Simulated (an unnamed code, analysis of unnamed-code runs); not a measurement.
# monolayer ReS2 with Sn_S, part 3 of 3

Question: what does Sn_S cost in monolayer ReS2, which spin state does it take, and where do its states lie against the vacuum level? Model: a cell of 48 host atoms with 1 S taken out and 1 Sn put in, with vacuum above and below.

unnamed code; plane-wave PAW DFT, PBE; supercells relaxed in a periodic cell with vacuum, the primitive cell and the final single points with the Coulomb interaction cut along the normal.

So far. Step 4 (Band edges against the vacuum level): The band edges were searched for over the zone, on the density of this mesh. The valence top lies 5.81 eV and the conduction bottom 4.39 eV below the vacuum level: a gap of 1.42 eV. Step 5 (Relaxing the neutral defect): With the common shift of the atoms taken out, the largest displacement is 0.83 Å, and the sheet with its defect is 0.62 Å thicker than the perfect one.

### Step 6. Energies and states on the vacuum scale

Level of this step: plane-wave PAW DFT, PBE, Coulomb cut-off along the normal; single point of a defect in a monolayer on the structure relaxed with PBE (unnamed code).

Single points with the cut-off give energies without the images along the normal, and levels against the vacuum; the images in the plane remain.

The cell differs from the one that the last finished run ended in (c 17.000 → 34.000 Å).

Contents of q0.point.pbe/input.yaml:

```yaml
crystal:
  lattice:
    - [13.0210222, 0.00683548, 0.0]
    - [-6.1859343, 11.21900246, 0.0]
    - [0.0, 0.0, 34.0]
  atoms:
    - { symbol: Re, position: [-0.00088678, -0.00243661, 0.49783221] }
    - { symbol: Re, position: [0.18644894, 0.43775451, 0.5009152] }
[... 23 atom lines left out ...]
    - { symbol: Re, position: [0.68963558, 0.45044402, 0.50112662] }
[... 10 atom lines left out ...]
    - { symbol: Re, position: [0.49664217, 0.49860214, 0.4959341] }
[... 2 atom lines left out ...]
    - { symbol: Re, position: [0.7034291, 0.71648196, 0.49936469] }
[... 2 atom lines left out ...]
    - { symbol: S, position: [0.87507989, 0.5463843, 0.53895418] }
    - { symbol: Sn, position: [0.61377132, 0.54206388, 0.56797748] }
[... 2 atom lines left out ...]
    - { symbol: S, position: [0.62347528, 0.78219623, 0.55140255] }
    - { symbol: S, position: [0.54636164, 0.87955129, 0.45439038] }
  periodic: [true, true, false]
basis:
  ecutwfc: 420
  xc_grid: 2
hamiltonian:
  xc: pbe
kpoints:
  mp_grid: { grid: [2, 2, 1] }
scf:
  occupations: { method: fixed }
  max_iter: 100
output:
  forces: true
  eigenvalues: true
  eigenstates: { localisation: true }
  populations: true
  band_densities: [{ bands: [v1, v1] }, { bands: [c1, c1] }]
  dos: { e_range: [-4, 4], de: 0.05, method: smearing }
  write_density: true
  write_potential: true
  volumetric_format: npy
checkpoint:
  write: "../q0.point.pbe.run"
  compress: false
  write_wavefunctions: false
  write_every: 100000
```

Run with:

```bash
dft run input.yaml --threads 8 --pin off --max-ram 13189MiB --backend cpu --events-out ev --progress --plain --runs-dir out
```

Numbers of over 12 decimals in the logs are rounded to 6 here.

The program printed:

```text
[...]
Crystal: 48 atoms, lattice volume = 4968.256 Å³
Basis set: ecut = 420 eV, 97055 PW (Γ), exchange–correlation on 180×180×480 points (8 copies of the dense FFT grid, shifted against one another)
Bands: 268, of which v1, the nominal top of the filled ones, is band 220 counted from 1 (219 counted from 0)
Symmetry: 1 space group operations
[...]
k-points: 4
[...]
SCF iter   1: F=—  HF=-207902.851913 eV  |F-HF|=—  |Δ(HF+E_count)|=         —  Δρ=3.31e-3  dr2=7.82e-1  ethr=1.77e-3  ⟨swp⟩=8.0  Hψ=5781  notcnv=0  defer=176
[...]
SCF iter  15: F=-207902.874195 eV  HF=-207902.874195 eV  |F-HF|=2.97e-9  |Δ(HF+E_count)|=   1.00e-7  Δρ=6.65e-7  dr2=4.72e-8  ethr=2.27e-11  ⟨swp⟩=10.5  Hψ=8881  notcnv=0
SCF 1 converged in 15 iterations: F = -207902.874195 eV  dr2 = 4.72e-8
[...]
SCF converged after 15 iterations
Free energy (F): -207902.874195 eV
[...]
Internal energy: -207902.874195 eV  (E = F + TS)
E sigma→0 (E₀):  -207902.874195 eV
Fermi energy:    -5.248880 eV
[...]
--- Forces (eV/Å), atoms counted from 1 ---
  atom   1  Re     0.00133327    -0.00015084    -0.00171562
  atom   2  Re    -0.00239620     0.00129784     0.00074582
  [... 6 atoms left out ...]
  atom   9  S     -0.00154428     0.00001269     0.00062661
  [... 16 atoms left out ...]
  atom  26  Re     0.00341108    -0.00539461     0.00010994
  [... 8 atoms left out ...]
  atom  35  S     -0.00205366     0.00208707     0.00099743
  [... 1 atom left out ...]
  atom  37  Re     0.00400076    -0.00112321     0.00478462
  [... 2 atoms left out ...]
  atom  40  Re    -0.00356428    -0.00292601     0.00379398
  atom  41  S     -0.00056587     0.00108924    -0.00068820
  [... 1 atom left out ...]
  atom  43  S      0.00182245    -0.00062181    -0.00161092
  atom  44  Sn    -0.00125384     0.00153144    -0.00761397
  atom  45  S     -0.00116947     0.00032744     0.00054588
  [... 1 atom left out ...]
  atom  47  S     -0.00376528     0.00337710    -0.00085196
  [... 1 atom left out ...]
  max |Σ_I F_I| component: 7.12e-5 eV/Å
--- Band table (eV) ---
[...]
[... further k-points left out ...]
  ° read free of the cell's end (the report's vacuum.weakly_bound_levels)
--- Löwdin populations: 48 sites ---
  site symbol       q [e]
     0     Re     14.4772
     1     Re     14.4745
  [... 6 atoms left out ...]
     8      S      6.2443
  [... 16 atoms left out ...]
    25     Re     14.5424
  [... 8 atoms left out ...]
    34      S      6.0633
  [... 1 atom left out ...]
    36     Re     14.5631
  [... 2 atoms left out ...]
    39     Re     14.5262
    40      S      6.1983
  [... 1 atom left out ...]
    42      S      6.1621
    43     Sn     13.8670
    44      S      6.2558
  [... 1 atom left out ...]
    46      S      6.0742
  [... 1 atom left out ...]
  spilling = 0.008930 (of n_electrons = 440.000000)
--- Band densities, each state counted as filled ---
  window                                       electrons  max residual (eV)  cut levels
  bands: [v1, v1]                               2.000000             3.2e-9           0
  bands: [c1, c1]                               2.000000             1.4e-4           0
```

The job ended after 5.4 min (8 threads of Arm Neoverse N1, shared host; peak memory 9 GiB).

With the cut-off the largest force on the relaxed structure is 0.008 eV/Å, so the structure stays at rest.

From eigenstates.tsv, first k-point; energies on the run's zero. The participation number counts the atoms that a state is spread over, of 48; bands count from 0.

```tsv
spin	band	energy (eV)	occupation	participation	largest share on	share
both	214	-6.078	2.00	26.8	Re37	0.09
both	215	-6.032	2.00	33.9	Re14	0.06
both	216	-5.993	2.00	23.3	Re26	0.10
both	217	-5.827	2.00	25.9	Re37	0.09
both	218	-5.666	2.00	27.5	Re40	0.06
both	219	-5.337	2.00	10.9	Re37	0.24
both	220	-4.684	0.00	13.5	Re40	0.16
both	221	-4.231	0.00	23.1	Re14	0.09
both	222	-4.078	0.00	26.4	Re14	0.07
both	223	-4.006	0.00	26.7	Re38	0.08
both	224	-3.914	0.00	20.4	Re25	0.11
```

Under PBE at the first k-point of a 2×2×1 Γ-centred mesh, the highest filled state is spread over 11 of 48 atoms, and the lowest empty one, 0.65 eV above it, is spread over 13 of 48 atoms.

Valence electrons by atom (Löwdin), nearest atoms first, with the excess over far atoms of the same element, which can also hold differences between inequivalent host sites (the log counts sites from 0):

```tsv
atom	distance from the centre (Å)	electrons	excess
Sn44	0.84	13.867	-
Re26	2.32	14.542	0.072
Re40	2.37	14.526	0.056
Re37	2.41	14.563	0.093
S47	3.00	6.074	-0.067
S43	3.08	6.162	0.021
S45	3.23	6.256	0.114
S35	3.23	6.063	-0.078
```

Smooth density of the highest filled band in the ca plane at fractional y = 0.560, through the centre, with atoms of S and Sn within 0.45 Å of it.

Ten steps, logarithmic in the rise over the least value, from '0' (0.00 × 1e-2 Å⁻³) to '9' (9.83 × 1e-2 Å⁻³), each cell a mean:
```
00000000000000002312320000000000000000000000
00000000000000000012321321000000000000000000
00000000000000000001213542000000000000000000
00000000000111100000001220000000000000000000
00000000001233200001122211110000000000000000
00000000001233201013444444432100000000000000
00000000000111000035566666654210000000000000
00000000000000000024445567765310000000000000
00000000000000012321232466654310000000000000
00000000000011246745787664122100000000000000
00000000001233347868999865310000000000000000
00000000002344212448988764210000000000000000
00000000001233111232443211000000000000000000
00000000000111100221025653100000000000000000
00000000000000000013327875310000000000000000
00000000000000000245654764210000000000000000
00000000000000000245541222100000000000000000
00000000000000011012320000000000000000000000
00000000000000012100000000000000000000000000
00000000000000011100000000000000000000000000
00000000000000001100000000000000000000000000
00000000000000012210000100000000000000000000
00000000000000012232000000000000000000000000
00000000000000002553110000000000000000000000
```
Columns run along c (16.0 Å, from fractional 0.31 to 0.78 of the cell), rows up along a (13.0 Å). Atoms in or near the plane, at fractional coordinates: S at (0.54, 0.38), S at (0.55, 0.15), S at (0.54, 0.88), Sn at (0.57, 0.61).

Smooth density of the lowest empty band in the ca plane at fractional y = 0.560, through the centre, with atoms of S and Sn within 0.45 Å of it.

Values in units of 1e-2 Å⁻³, 13 rows by 16 columns, each cell a mean:
```
0.0 0.0 0.0 0.0 0.0 0.0 0.1 0.1 0.1 0.0 0.0 0.0 0.0 0.0 0.0 0.0
0.0 0.0 0.0 0.0 0.0 0.1 0.1 0.1 0.2 0.0 0.0 0.0 0.0 0.0 0.0 0.0
0.0 0.0 0.0 0.0 0.2 1.6 0.5 0.5 0.2 0.0 0.0 0.0 0.0 0.0 0.0 0.0
0.0 0.0 0.0 0.0 0.1 0.7 1.2 1.4 0.4 0.1 0.0 0.0 0.0 0.0 0.0 0.0
0.0 0.0 0.0 0.0 0.0 0.0 0.1 0.3 0.5 0.3 0.0 0.0 0.0 0.0 0.0 0.0
0.0 0.0 0.0 0.0 0.1 0.3 3.4 1.3 0.7 0.6 0.1 0.0 0.0 0.0 0.0 0.0
0.0 0.0 0.0 0.0 0.2 0.2 1.5 0.5 0.2 0.1 0.0 0.0 0.0 0.0 0.0 0.0
0.0 0.0 0.0 0.0 0.0 0.1 0.3 0.0 0.2 0.0 0.0 0.0 0.0 0.0 0.0 0.0
0.0 0.0 0.0 0.0 0.0 0.0 0.1 0.1 0.2 0.0 0.0 0.0 0.0 0.0 0.0 0.0
0.0 0.0 0.0 0.0 0.0 0.0 0.0 0.0 0.0 0.0 0.0 0.0 0.0 0.0 0.0 0.0
0.0 0.0 0.0 0.0 0.0 0.0 0.0 0.0 0.0 0.0 0.0 0.0 0.0 0.0 0.0 0.0
0.0 0.0 0.0 0.0 0.0 0.1 0.2 0.0 0.0 0.0 0.0 0.0 0.0 0.0 0.0 0.0
0.0 0.0 0.0 0.0 0.0 0.0 0.8 0.1 0.0 0.0 0.0 0.0 0.0 0.0 0.0 0.0
```
Columns run along c (16.0 Å, from fractional 0.31 to 0.78 of the cell), rows up along a (13.0 Å). Atoms in or near the plane, at fractional coordinates: S at (0.54, 0.38), S at (0.55, 0.15), S at (0.54, 0.88), Sn at (0.57, 0.61).

Valence density in the ca plane at fractional y = 0.560, through the centre, with atoms of S and Sn within 0.45 Å of it. It is the smooth field of the valence electrons, not physical close to the nuclei.

Ten steps, logarithmic in the rise over the least value, from '0' (0.00 × 1e0 e/Å³) to '9' (8.90 × 1e0 e/Å³), each cell a mean:
```
00000000000122333454333210000000000000000000
00000000000011112234555431000000000000000000
00000000000001111234544542100000000000000000
00000000000012222224555542000000000000000000
00000000000123444323343321000000000000000000
00000000000134554332222110000000000000000000
00000000000123444332222222110000000000000000
00000000000011222222223565421000000000000000
00000000000001112222235899742100000000000000
00000000000112223443335799632100000000000000
00000000001234445665333455321000000000000000
00000000001234445775322221110000000000000000
00000000000123334554333221000000000000000000
00000000000011122234555432000000000000000000
00000000000000111234544542100000000000000000
00000000000011222223455532000000000000000000
00000000000123444322333210000000000000000000
00000000000124555432222110000000000000000000
00000000000123444332334321000000000000000000
00000000000011222223455543100000000000000000
00000000000001112223553553100000000000000000
00000000000112223444455542100000000000000000
00000000001233445665433321000000000000000000
00000000001234445776422100000000000000000000
```
Columns run along c (16.0 Å, from fractional 0.31 to 0.78 of the cell), rows up along a (13.0 Å). Atoms in or near the plane, at fractional coordinates: S at (0.54, 0.38), S at (0.55, 0.15), S at (0.54, 0.88), Sn at (0.57, 0.61).

Formation energy from total energies, with S (S12 rings, Pnnm; not the stable S8 form) and Sn (alpha-Sn (diamond)) as references:

```tsv
total moment (μB)	formation energy (eV)
0	2.43
2	2.68
```

At the limits that the elements set: 1.54 eV (Re-rich) and 2.43 eV (S-rich); other compounds of these elements are not counted.

Levels in the gap that spread over about a quarter of the atoms at most (wider ones, and those within about 0.1 eV of an edge, are left out):

```tsv
spin	occupation	above the perfect sheet's valence top (eV)	atoms it spreads over
both	2.00	0.47	10.9
both	0.00	1.13	13.5
```

### Step 7. What came out

```yaml
valence_top_of_the_perfect_sheet_below_vacuum: 5.81 eV
gap_of_the_perfect_sheet_pbe: 1.42 eV
largest_displacement_common_shift_taken_out: 0.83 Å
atoms_nearest_to_the_centre: Sn 0.84, Re 2.32, Re 2.37, Re 2.41, S 3.00, S 3.08 Å
formation_energy_elements_as_references_pbe: 2.43 eV
moment_of_the_lowest_state_among_those_obtained: 0 μB
levels_over_0p1_ev_inside_the_gap_on_about_a_quarter_of_the_atoms_or_fewer: 2
further_levels_over_0p1_ev_inside_the_gap_spread_wider: 1
```

Under PBE the neutral defect costs 2.43 eV against the perfect sheet and the elements' reference phases, lowest with the moment held at 0 μB; the state with 2 μB lies 0.26 eV higher. 2 localised Kohn–Sham levels lie inside the gap, counting those on about a quarter of the atoms or fewer and clear of the band edges; the highest filled one is 0.47 eV above the valence top; the lowest empty one is 0.30 eV below the conduction bottom. 1 more level lies inside the gap, spread over more atoms. What this leaves open: the images lie 12.8 Å apart in the plane; semilocal functionals make the gap too small and spread bound carriers; Kohn–Sham levels are not transition levels, and excitons, strong in sheets, are left out; spin–orbit coupling, which matters for the heavy atoms here, is left out; a free-standing sheet, no substrate.

[Logs are printed without paths, hosts, clocks, repeated set-up lines and the standing remarks that a program may print on its own settings, such as how far it seeks lower states.]

[Hosts, paths, dates, database ids (printed as entryN), source tags and the programs' standing remarks are cut or masked in the printed files.]

[Maps of the electrostatic potential energy from the unnamed code leave out the sawtooth potential of an applied field or a dipole correction, so their vacuum need not be flat.]
